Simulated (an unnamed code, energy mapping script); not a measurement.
**Spin model of MnCuO2 (Crednerite) from collinear orders**

Wanted: the magnetic order of MnCuO2 (Crednerite), its couplings and an estimate of its ordering temperature, by PBE+U (6/4 eV).

Main program and level: unnamed code; PBE with U = 6 eV on Cu d and U = 4 eV on Mn d, ortho-atomic projectors; plane waves, U on orthogonalised atomic orbitals unless named otherwise, collinear spin, no spin–orbit coupling.

The database entry behind the starting cell differs from later determinations by our own check (a about 1 % short, old inner coordinates), so it need not match the best structure at ambient conditions.

**1. Set-up**

It takes space group C2/m (No. 12, monoclinic). Conventional cell: a = 5.530 Å, b = 2.884 Å, c = 5.898 Å, α = 90.00°, β = 104.60°, γ = 90.00°. Nearest to Mn lie 6 O at 1.79 to 2.24 Å. Nearest to Cu lie 2 O at 2.04 Å. Nearest to O lie 3 Mn at 1.79 to 2.24 Å and 1 Cu at 2.04 Å. Farther neighbours and most contacts between anions are not listed.

A Hubbard U penalises fractional filling of the shell. It raises the cost of virtual hops to the neighbours, so couplings that rest on such hops usually weaken.

**2. Probe run**

One run in the crystal's own cell, under PBE with U = 5.7 eV on Cu d and U = 3.8 eV on Mn d, ortho-atomic projectors, shows which elements keep a moment. Transition or f elements with 0.3 μB or more enter the spin model; moments induced on other atoms do not.

File input.yaml:

```yaml
crystal:
  lattice:
    - [2.765, -1.442, 0.0]
    - [2.765, 1.442, 0.0]
    - [-1.486705075, 0.0, 5.707548688]
  atoms:
    - { symbol: Mn, position: [0.0, 0.0, 0.0], spin: 4.5 }
    - { symbol: Cu, position: [0.5, 0.5, 0.5], spin: 1.0 }
    - { symbol: O, position: [0.416, 0.416, 0.143] }
    - { symbol: O, position: [0.584, 0.584, 0.857] }
magnetization:
  spin_polarized: true
kpoints:
  mp_grid: { grid: [10, 10, 5] }
hamiltonian:
  xc: pbe
  hubbard:
    sites:
      - { species: Cu, l: d, u_eff: 5.7 }
      - { species: Mn, l: d, u_eff: 3.8 }
    projectors: ortho-atomic
scf:
  occupations: { method: fermi_dirac, width: 0.05 }
output:
  eigenvalues: true
```

Started as:

```
$ dft run input.yaml --threads 4 --pin off --max-ram 8192MiB --backend cpu --events-out ev --progress --plain --runs-dir out
```

Numbers of over 12 decimals in the logs are rounded to 6 here.

Log:

```text
Engine: dft, aarch64-unknown-linux-gnu
Pseudopotentials: kind: paw
Pseudopotential: Mn, paw, valence charge 15, recommended cutoff 420 eV (normal), Mn.paw
Pseudopotential: Cu, paw, valence charge 19, recommended cutoff 420 eV (normal), Cu.paw
Pseudopotential: O, paw, valence charge 6, recommended cutoff 420 eV (normal), O.paw
Functional definition: PBE
  parameter kappa = 0.804
  parameter beta = 0.066725
  exchange = pbe_x(kappa = kappa, mu = beta*pi^2/3)
  correlation = pbe_c(beta = beta)
Crystal: 4 atoms, lattice volume = 45.513 Å³
Basis set: ecut = 420 eV, 883 PW (Γ)
Bands: 31, of which v1, the nominal top of the filled ones, is band 23 counted from 1 (22 counted from 0)
Symmetry: 4 space group operations
Space group: C2/m (ITA 12), of the structure as read, at distance tolerance 3.6e-5 Å
Magnetic group: BNS 12.58 (UNI 65), of the structure as read, at distance tolerance 3.6e-5 Å
k-points: 141 of 500
Non-local potential: Mn, projectors of the file, l = 0: 3, l = 1: 2, l = 2: 3, l = 3: 1
Non-local potential: Cu, projectors of the file, l = 0: 3, l = 1: 2, l = 2: 3, l = 3: 1
Non-local potential: O, projectors of the file, l = 0: 2, l = 1: 2, l = 2: 1
PAW form: soft (Blöchl's): semilocal exchange-correlation on the pseudo side does not see the compensation charge
PAW one-centre angular grid: Mn, 590 points (default); XC on 64 Gauss nodes
PAW one-centre angular grid: Cu, 590 points (default); XC on 64 Gauss nodes
PAW one-centre angular grid: O, 110 points (default); XC on 64 Gauss nodes
Initial density: superposition of atomic densities (chi_scale 0.1, normalization cell, long waves kept (reshape's long-wave potential 0.39 eV rms))
Starting moments: Σ|m| = 5.5 μB on 2 of 4 sites
Initial wavefunctions: pseudopotential atomic-orbital guess
Functional: x = pbe(κ = 0.804, μ = 0.219515), c = pbe(β = 0.066725)
SCF iter   1: F=—  HF=-11654.298673 eV  |F-HF|=—  |Δ(HF+E_count)|=         —  Δρ=1.05e-1 (↑7.36e-2 ↓1.05e-1)  dr2=4.55e0  dr2_m=2.13e0  M=4.000 μB ∫|m|=4.304 μB  β_m=0.30  ethr=3.10e-3  ⟨swp⟩=5.5  Hψ=30531  notcnv=0
preconditioner: auto → Kerker (q_TF=auto, 2.733 Å⁻¹)  [metal: Δε(μ)=0.046 eV  Ē_g=12.770 eV  σ=0.050 eV  W_gap=0.23  n_scr=16 (ndim 8)  ℏωp=30.1 eV  f_vac=0.001  D(μ)=0.35/eV (n_scr^D=2)]
spin=Collinear: Kerker preconditioning applied to the charge; magnetization (m = ρ↑ − ρ↓) channel mixes plain (no charge-response kernel on spin).
SCF iter   2: F=—  HF=-11654.038805 eV  |F-HF|=—  |Δ(HF+E_count)|=   2.60e-1  Δρ=6.01e-2 (↑5.44e-2 ↓6.01e-2)  dr2=6.86e-1  dr2_m=1.16e0  M=4.000 μB ∫|m|=4.278 μB  β_m=0.30  ethr=3.10e-3  ⟨swp⟩=3.3  Hψ=18464  notcnv=0  defer=558
[...]
SCF iter  12: F=—  HF=-11654.779287 eV  |F-HF|=—  |Δ(HF+E_count)|=   1.37e-5  Δρ=1.90e-4 (↑1.90e-4 ↓1.82e-4)  dr2=3.96e-5  dr2_m=5.21e-7  M=3.989 μB ∫|m|=4.076 μB  β_m=0.68  ethr=4.52e-8  ⟨swp⟩=2.0  Hψ=14673  notcnv=0  defer=557
SCF iter  13: F=—  HF=-11654.779277 eV  |F-HF|=—  |Δ(HF+E_count)|=   9.79e-6  Δρ=3.52e-5 (↑2.52e-5 ↓3.52e-5)  dr2=2.45e-6  dr2_m=1.01e-7  M=3.989 μB ∫|m|=4.076 μB  β_m=0.72  ethr=4.52e-8  ⟨swp⟩=2.0  Hψ=14576  notcnv=0  defer=557
SCF iter  14: F=—  HF=-11654.779277 eV  |F-HF|=—  |Δ(HF+E_count)|=   6.29e-9  Δρ=2.73e-5 (↑2.73e-5 ↓2.20e-5)  dr2=1.57e-6  dr2_m=1.75e-8  M=3.989 μB ∫|m|=4.076 μB  β_m=0.86  ethr=5.33e-9  ⟨swp⟩=2.1  Hψ=10745  notcnv=0  defer=557
SCF iter  15: F=—  HF=-11654.779277 eV  |F-HF|=—  |Δ(HF+E_count)|=   2.51e-8  Δρ=1.65e-5 (↑1.65e-5 ↓1.39e-5)  dr2=7.17e-7  dr2_m=4.60e-9  M=3.989 μB ∫|m|=4.076 μB  β_m=0.71  ethr=3.41e-9  ⟨swp⟩=1.0  Hψ=8170  notcnv=0  defer=557
SCF iter  16: F=-11654.779277 eV  HF=-11654.779277 eV  |F-HF|=6.34e-8  |Δ(HF+E_count)|=   1.43e-7  Δρ=3.93e-6 (↑3.93e-6 ↓3.56e-6)  dr2=8.65e-8  dr2_m=4.13e-10  M=3.989 μB ∫|m|=4.076 μB  ethr=2.17e-10  ⟨swp⟩=6.5  Hψ=28987  notcnv=0
SCF 1 converged in 16 iterations: F = -11654.779277 eV  dr2 = 8.65e-8
[...]
SCF converged after 16 iterations
Magnetization: 3.9890 μB (24.9945 up, 21.0055 down)
Absolute magnetization: 4.0824 μB (∫|ρ↑−ρ↓|, with the PAW one-centre terms)
Spin contamination: 0.0426 ħ² per cell (⟨S²⟩ above its minimum at these occupations)
Per-site moments (μB) at R_I (Å): [(3.097384, 0.738364), (0.016100, 0.840952), (0.038615, 0.738364), (0.038615, 0.738364)]
Free energy (F): -11654.779277 eV
Harris-Foulkes:  -11654.779277 eV  (|F-HF|=6.34e-8)
Internal energy: -11654.778295 eV  (E = F + TS)
E sigma→0 (E₀):  -11654.778786 eV
Entropy (-TS):   -0.000983 eV (-0.246 meV/atom)
Fermi energy:    11.510717 eV
--- Per-component energies (eV) ---
  E_band       = -766.757440
  E_kinetic    = 956.348374
  E_local      = -7718.861869  (includes V_loc(G=0)·N_el)
  E_nonlocal   = 746.348738
  E_hartree    = 3285.644697
  E_xc         = -348.455364
  E_vxc        = -446.258609  (∫ρ·V_xc dr)
  E_hubbard    = 2.170611  (on-site DFT+U / exact-exchange correction)
  E_vhub       = -33.575031  (the Hubbard potential's part of the band-sum identity)
  E_paw        = -3291.440102  (= ΣΔE_a)
  E_vpaw       = -842.059106  (= ΣTr[D̂ρ^β])
  E_aug_tail   = 0.005288  (compensation charges beyond the density's cutoff)
  E_ewald      = -5286.538666
  E_smearing   = -0.000983  (= −TS)
  E_closure    = 0.000000  (closes the sum)
  Σ components = -11654.779277   (vs F -11654.779277, Δ=0.00e0)
--- Band table (eV; the first three rows and the last of 282) ---
  k-point 0 ↑: bands = [... 19 lower, 7.2188, 7.3661, 8.0501, 8.4180, 8.9160, 11.5415, 11.8609, 14.7590, ... 4 higher]
  k-point 1 ↑: bands = [... 19 lower, 7.0455, 7.0456, 8.2268, 8.7346, 9.1018, 11.5193, 12.1025, 14.7278, ... 4 higher]
  k-point 2 ↑: bands = [... 19 lower, 6.8685, 6.8956, 8.4399, 9.0564, 9.2368, 11.4499, 12.6559, 14.6765, ... 4 higher]
  k-point 140 ↓: bands = [... 19 lower, 7.9219, 9.4001, 13.0399, 14.3535, 14.3947, 14.7201, 15.3697, 15.6992, ... 4 higher]
Occupation matrices written to <dir>
```

The job ended after 9.9 s (4 threads of Arm Neoverse V1, shared host; peak memory 0.62 GiB; 35 s of CPU time).

The column dr2 measures how far the density is from self-consistency, as an energy; F and HF (Harris–Foulkes) agree once it is small.

Spin moment in the sphere by atom:

```csv
atom,spin moment in the sphere (μB)
Mn1,3.10
Cu2,0.02
O3,0.04
O4,0.04
```

The run ends ferromagnetic; Mn carries the moments.

**3. Seed run in the crystal's own cell**

A corrected shell can settle in several orbital fillings. One parallel run, with an occupation width a fifth wider than the orders use, therefore is to supply the occupation matrices. All orders start from them.

File input.yaml:

```yaml
crystal:
  lattice:
    - [2.765, -1.442, 0.0]
    - [2.765, 1.442, 0.0]
    - [-1.486705075, 0.0, 5.707548688]
  atoms:
    - { symbol: Mn, position: [0.0, 0.0, 0.0], spin: 4.5 }
    - { symbol: Cu, position: [0.5, 0.5, 0.5] }
    - { symbol: O, position: [0.416, 0.416, 0.143] }
    - { symbol: O, position: [0.584, 0.584, 0.857] }
magnetization:
  spin_polarized: true
kpoints:
  mp_grid: { grid: [9, 9, 4] }
hamiltonian:
  xc: pbe
  hubbard:
    sites:
      - { species: Cu, l: d, u_eff: 6.0 }
      - { species: Mn, l: d, u_eff: 4.0 }
    projectors: ortho-atomic
scf:
  occupations: { method: fermi_dirac, width: 0.06 }
output:
  eigenvalues: true
```

Log:

```text
[...]
Crystal: 4 atoms, lattice volume = 45.513 Å³
Basis set: ecut = 420 eV, 883 PW (Γ)
Bands: 31, of which v1, the nominal top of the filled ones, is band 23 counted from 1 (22 counted from 0)
Symmetry: 4 space group operations
[...]
k-points: 95 of 324
[...]
Starting moments: Σ|m| = 4.5 μB on 1 of 4 sites
[...]
SCF iter   1: F=—  HF=-11654.500940 eV  |F-HF|=—  |Δ(HF+E_count)|=         —  Δρ=6.37e-2 (↑5.65e-2 ↓6.37e-2)  dr2=4.53e0  dr2_m=2.10e-1  M=4.000 μB ∫|m|=4.286 μB  β_m=0.30  ethr=3.10e-3  ⟨swp⟩=5.4  Hψ=20428  notcnv=0
[...]
SCF iter  17: F=-11654.666030 eV  HF=-11654.666030 eV  |F-HF|=2.32e-9  |Δ(HF+E_count)|=  9.09e-11  Δρ=3.50e-6 (↑3.03e-6 ↓3.50e-6)  dr2=1.13e-8  dr2_m=6.98e-10  M=3.988 μB ∫|m|=4.080 μB  ethr=2.00e-10  ⟨swp⟩=1.0  Hψ=15014  notcnv=0
SCF 1 converged in 17 iterations: F = -11654.666030 eV  dr2 = 1.13e-8
[...]
SCF converged after 17 iterations
an eigenvalue changed by more than its tolerance at an iteration that met the thresholds in force, so the SCF went on 1 time: the last check found none over its tolerance
Magnetization: 3.9882 μB (24.9941 up, 21.0059 down)
Absolute magnetization: 4.0873 μB (∫|ρ↑−ρ↓|, with the PAW one-centre terms)
[...]
Per-site moments (μB) at R_I (Å): [(3.104670, 0.738364), (0.015176, 0.840952), (0.035124, 0.738364), (0.035124, 0.738364)]
Free energy (F): -11654.666030 eV
[...]
Internal energy: -11654.664629 eV  (E = F + TS)
E sigma→0 (E₀):  -11654.665329 eV
Entropy (-TS):   -0.001401 eV (-0.350 meV/atom)
Fermi energy:    11.486806 eV
[...]
--- Band table (eV; the first three rows and the last of 190) ---
  k-point 0 ↑: bands = [... 19 lower, 7.1068, 7.3740, 8.0560, 8.3569, 8.9245, 11.5074, 11.8427, 14.7484, ... 4 higher]
  k-point 1 ↑: bands = [... 19 lower, 6.8860, 6.8902, 8.2797, 8.8019, 9.1366, 11.4659, 12.2260, 14.7032, ... 4 higher]
  k-point 2 ↑: bands = [... 19 lower, 6.7406, 6.7744, 8.4531, 9.1147, 9.1798, 11.3993, 12.7721, 14.6573, ... 4 higher]
  k-point 94 ↓: bands = [... 19 lower, 7.7306, 9.4412, 13.3193, 14.4208, 14.5908, 14.7147, 15.4197, 15.4407, ... 4 higher]
Occupation matrices written to <dir>
```

It took 8 s on 4 threads; peak memory 0.53 GiB.

Numbers from this step:

| Item | Value |
| --- | --- |
| final state | ferromagnetic |
| electrons in the corrected shells | 5.207, 9.834 e |
| largest moment | 3.105 μB |

**4. Order 1: parallel, cell A of 8 atoms**

Each cell gets its own parallel run on the same mesh, so that most of the mesh error cancels in the differences.

File input.yaml:

```yaml
crystal:
  lattice:
    - [-2.765, 1.442, 0.0]
    - [-2.765, -4.326, 0.0]
    - [-1.486705075, 0.0, 5.707548688]
  atoms:
    - { symbol: Mn, position: [0.5, 0.5, 0.0], spin: 4.5 }
    - { symbol: Mn, position: [0.0, 0.0, 0.0], spin: 4.5 }
    - { symbol: Cu, position: [0.75, 0.25, 0.5] }
    - { symbol: Cu, position: [0.25, 0.75, 0.5] }
    - { symbol: O, position: [0.876, 0.292, 0.143] }
    - { symbol: O, position: [0.376, 0.792, 0.143] }
    - { symbol: O, position: [0.624, 0.208, 0.857] }
    - { symbol: O, position: [0.124, 0.708, 0.857] }
magnetization:
  spin_polarized: true
kpoints:
  mp_grid: { grid: [8, 5, 4] }
hamiltonian:
  xc: pbe
  hubbard:
    sites:
      - { species: Cu, l: d, u_eff: 6.0 }
      - { species: Mn, l: d, u_eff: 4.0 }
      - { site: 0, l: d, u_eff: 4.0, starting_ns: [{ spin: up, occupation_matrix: mn1_major }, { spin: down, occupation_matrix: mn1_minor }] }
      - { site: 1, l: d, u_eff: 4.0, starting_ns: [{ spin: up, occupation_matrix: mn1_major }, { spin: down, occupation_matrix: mn1_minor }] }
      - { site: 2, l: d, u_eff: 6.0, starting_ns: [{ spin: up, occupation_matrix: cu2_major }, { spin: down, occupation_matrix: cu2_minor }] }
      - { site: 3, l: d, u_eff: 6.0, starting_ns: [{ spin: up, occupation_matrix: cu2_major }, { spin: down, occupation_matrix: cu2_minor }] }
    projectors: ortho-atomic
    occupation_matrices:
      mn1_major:
        matrix:
          - [0.99, 0.003, 0.0, -0.007, 0.0]
          - [0.003, 0.986, 0.0, 0.012, 0.0]
          - [0.0, 0.0, 0.684, 0.0, -0.233]
          - [-0.007, 0.012, 0.0, 0.977, 0.0]
          - [0.0, 0.0, -0.233, 0.0, 0.814]
      mn1_minor:
        matrix:
          - [0.076, 0.002, 0.0, 0.013, 0.0]
          - [0.002, 0.107, 0.0, -0.039, 0.0]
          - [0.0, 0.0, 0.248, 0.0, 0.12]
          - [0.013, -0.039, 0.0, 0.141, 0.0]
          - [0.0, 0.0, 0.12, 0.0, 0.185]
      cu2_major:
        matrix:
          - [0.932, -0.004, 0.0, -0.002, 0.0]
          - [-0.004, 0.998, 0.0, 0.0, 0.0]
          - [0.0, 0.0, 0.997, 0.0, 0.0]
          - [-0.002, 0.0, 0.0, 0.995, 0.0]
          - [0.0, 0.0, 0.0, 0.0, 0.997]
      cu2_minor:
        matrix:
          - [0.928, -0.002, 0.0, -0.001, 0.0]
          - [-0.002, 0.998, 0.0, 0.0, 0.0]
          - [0.0, 0.0, 0.998, 0.0, 0.0]
          - [-0.001, 0.0, 0.0, 0.995, 0.0]
          - [0.0, 0.0, 0.0, 0.0, 0.996]
scf:
  occupations: { method: fermi_dirac, width: 0.05 }
output:
  eigenvalues: true
  write_density: true
  write_potential: true
  elf: true
  volumetric_format: npy
```

Log:

```text
[...]
Crystal: 8 atoms, lattice volume = 91.027 Å³
Basis set: ecut = 420 eV, 1771 PW (Γ)
Bands: 61, of which v1, the nominal top of the filled ones, is band 46 counted from 1 (45 counted from 0)
Symmetry: 4 space group operations
[...]
k-points: 82 of 160
[...]
Starting moments: Σ|m| = 9 μB on 2 of 8 sites
[...]
SCF iter   1: F=—  HF=-23309.633839 eV  |F-HF|=—  |Δ(HF+E_count)|=         —  Δρ=7.10e-2 (↑5.06e-2 ↓7.10e-2)  dr2=8.47e0  dr2_m=7.05e-1  M=7.997 μB ∫|m|=8.231 μB  β_m=0.30  ethr=3.10e-3  ⟨swp⟩=5.7  Hψ=32969  notcnv=0  defer=24
[...]
spin=Collinear: Resta preconditioning applied to the charge; magnetization (m = ρ↑ − ρ↓) channel mixes plain (no charge-response kernel on spin).
SCF iter   2: F=—  HF=-23308.614120 eV  |F-HF|=—  |Δ(HF+E_count)|=    1.02e0  Δρ=3.46e-2 (↑3.46e-2 ↓3.26e-2)  dr2=9.50e-1  dr2_m=5.61e-1  M=7.989 μB ∫|m|=8.227 μB  β_m=0.30  ethr=3.10e-3  ⟨swp⟩=3.2  Hψ=20345  notcnv=0  defer=808
[...]
SCF iter  17: F=-23309.331796 eV  HF=-23309.331796 eV  |F-HF|=7.93e-10  |Δ(HF+E_count)|=   1.97e-8  Δρ=1.08e-6 (↑1.08e-6 ↓1.01e-6)  dr2=1.98e-9  dr2_m=6.82e-10  M=7.978 μB ∫|m|=8.163 μB  ethr=4.74e-11  ⟨swp⟩=1.0  Hψ=22903  notcnv=0
SCF 1 converged in 17 iterations: F = -23309.331796 eV  dr2 = 1.98e-9
[...]
SCF converged after 17 iterations
[...]
Magnetization: 7.9784 μB (49.9892 up, 42.0108 down)
Absolute magnetization: 8.1768 μB (∫|ρ↑−ρ↓|, with the PAW one-centre terms)
[...]
Per-site moments (μB) at R_I (Å): [(3.104859, 0.738364), (3.104859, 0.738364), (0.015346, 0.840952), (0.015346, 0.840952), (0.035319, 0.738364), (0.035319, 0.738364), (0.035319, 0.738364), (0.035319, 0.738364)]
Free energy (F): -23309.331796 eV
[...]
Internal energy: -23309.329888 eV  (E = F + TS)
E sigma→0 (E₀):  -23309.330842 eV
Entropy (-TS):   -0.001908 eV (-0.239 meV/atom)
Fermi energy:    11.487413 eV
[...]
--- Specified on-site occupations, and those of the state reported ---
  electrons in the specified blocks: 30.0840 specified, 30.0830 found
  site 0 (l=d) ↓: largest change of an orbital's occupation 0.0008; electrons 0.7570 specified, 0.7560 found; spectral distance 0.0012
[...]
site 0 (l=d) ↑: largest change of an orbital's occupation 0.0007; electrons 4.4510 specified, 4.4514 found; spectral distance 0.0008
[...]
--- Band table (eV; the first three rows and the last of 164) ---
  k-point 0 ↑: bands = [... 42 lower, 7.9012, 8.0564, 8.3205, 8.3572, 8.9248, 9.0690, 10.9563, 11.5076, ... 11 higher]
  k-point 1 ↑: bands = [... 42 lower, 7.8672, 8.0777, 8.2799, 8.8022, 9.1074, 9.1369, 11.0121, 11.4662, ... 11 higher]
  k-point 2 ↑: bands = [... 42 lower, 7.5750, 7.9250, 8.4532, 9.1149, 9.1520, 9.1803, 11.0604, 11.3996, ... 11 higher]
  k-point 81 ↓: bands = [... 42 lower, 12.8814, 13.0425, 14.1639, 14.4028, 14.4210, 14.4832, 14.5425, 14.7682, ... 11 higher]
Occupation matrices written to <dir>
```

Wall time 29 s (4 threads); peak memory 1 GiB.

Spin moment in the sphere by atom:

```
atom  spin moment in the sphere (μB)
 Mn1                            3.10
 Mn2                            3.10
 Cu3                            0.02
 Cu4                            0.02
  O5                            0.04
  O6                            0.04
  O7                            0.04
  O8                            0.04
```

The run ends ferromagnetic.

Spin density in the ab plane at fractional z = 0.000, with atoms of Mn within 0.2 Å of it.

Values in e/Å³, 23 rows by 16 columns, each cell a mean:
```
5.8 4.7 2.5 0.9 0.3 0.1 0.0 0.0 0.0 0.0 0.0 0.1 0.4 1.0 2.6 4.7
2.5 2.3 1.4 0.6 0.2 0.1 0.0 0.0 0.0 0.0 0.0 0.1 0.2 0.5 1.2 2.0
0.8 0.8 0.6 0.3 0.1 0.0 0.0 0.0 0.0 0.0 0.0 0.0 0.1 0.2 0.4 0.6
0.2 0.2 0.2 0.1 0.0 0.0 0.0 0.0 0.0 0.0 0.0 0.0 0.0 0.1 0.1 0.2
0.1 0.1 0.0 0.0 0.0 0.0 0.0 0.0 0.0 0.0 0.0 0.0 0.0 0.0 0.0 0.1
0.0 0.0 0.0 0.0 0.0 0.0 0.0 0.0 0.0 0.0 0.0 0.0 0.0 0.0 0.0 0.0
0.0 0.0 0.0 0.0 0.0 0.0 0.1 0.1 0.1 0.1 0.1 0.0 0.0 0.0 0.0 0.0
0.0 0.0 0.0 0.0 0.1 0.1 0.3 0.3 0.3 0.3 0.2 0.1 0.1 0.0 0.0 0.0
0.0 0.0 0.0 0.1 0.2 0.4 0.9 1.3 1.3 1.0 0.6 0.3 0.2 0.1 0.0 0.0
0.0 0.0 0.0 0.1 0.3 0.7 1.9 3.3 3.8 3.1 1.7 0.7 0.3 0.1 0.0 0.0
0.0 0.0 0.0 0.1 0.4 1.1 2.9 5.5 6.9 5.6 2.9 1.1 0.4 0.1 0.0 0.0
0.0 0.0 0.0 0.1 0.4 1.1 3.0 5.7 7.1 5.7 3.0 1.1 0.4 0.1 0.0 0.0
0.0 0.0 0.0 0.1 0.3 0.8 1.9 3.4 4.2 3.6 2.0 0.8 0.3 0.1 0.0 0.0
0.0 0.0 0.0 0.1 0.2 0.4 0.7 1.2 1.6 1.5 1.0 0.4 0.2 0.1 0.0 0.0
0.0 0.0 0.0 0.0 0.1 0.1 0.2 0.3 0.4 0.4 0.3 0.2 0.1 0.0 0.0 0.0
0.0 0.0 0.0 0.0 0.0 0.0 0.1 0.1 0.1 0.1 0.1 0.0 0.0 0.0 0.0 0.0
0.0 0.0 0.0 0.0 0.0 0.0 0.0 0.0 0.0 0.0 0.0 0.0 0.0 0.0 0.0 0.0
0.1 0.0 0.0 0.0 0.0 0.0 0.0 0.0 0.0 0.0 0.0 0.0 0.0 0.0 0.0 0.0
0.2 0.2 0.1 0.1 0.0 0.0 0.0 0.0 0.0 0.0 0.0 0.0 0.0 0.1 0.2 0.2
0.7 0.5 0.4 0.2 0.1 0.0 0.0 0.0 0.0 0.0 0.0 0.0 0.1 0.3 0.5 0.7
2.3 1.8 1.1 0.5 0.2 0.1 0.0 0.0 0.0 0.0 0.0 0.1 0.2 0.6 1.3 2.1
5.4 4.4 2.4 0.9 0.3 0.1 0.0 0.0 0.0 0.0 0.0 0.1 0.3 0.9 2.4 4.4
7.8 6.2 3.2 1.2 0.4 0.1 0.1 0.0 0.0 0.0 0.1 0.1 0.4 1.2 3.2 6.2
```
Columns run along a (3.1 Å), rows up along b (5.1 Å). Atoms in or near the plane, at fractional coordinates: Mn at (0.50, 0.50), Mn at (0.00, 0.00).

ELF in the ab plane at fractional z = 0.000, with atoms of Mn within 0.2 Å of it. It is the smooth field of the valence electrons, not physical close to the nuclei.

Ten even steps from '_' (0.08) to '@' (0.90):
```
@@@@##++..____..________::++##@@
%%%%**--..__::--::..____..--++##
++++--..__..==++++--..____..--==
....______::++****++::________..
__________::++****++--__________
--::..____..--++++==::______..::
++++--..____..::--::..______::==
****++::____________________--++
****++::______......________::++
++++==..__..--++++==--..____..--
::--::__..--**%%%%##++--..____..
__..____..++##@@@@@@##++::______
________::++%%@@@@@@%%++::______
________::++##@@@@@@##++..____..
::..____..--++##%%%%**--..__::--
++--..____..--==++++--..__..==++
**++::________......______::++**
**++--____________________::++**
++==::______..::--::..____..--++
--::..______::==++++--..____..::
____________--++****++::________
....________::++****++::______..
++==--..____..--++++==..__..--++
%%##++--..____..::--::__..--**%%
@@@@##++::________..____..++##@@
@@@@%%++::______________::++%%@@
```
Columns run along a (3.1 Å), rows up along b (5.1 Å). Atoms in or near the plane, at fractional coordinates: Mn at (0.50, 0.50), Mn at (0.00, 0.00).

[end of part 1 of 2]

[Logs and program files are shortened in this print: banners, set-up blocks, solver, clock and traceback lines can be left out without a mark of their own.]

[Logs are printed without paths, hosts, clocks, repeated set-up lines and the standing remarks that a program may print on its own settings, such as how far it seeks lower states.]

[Hosts, paths, dates, database ids (printed as entryN), source tags and the programs' standing remarks are cut or masked in the printed files.]

[Where a cell is said to come from a database of computed structures, the database is the Materials Project.]
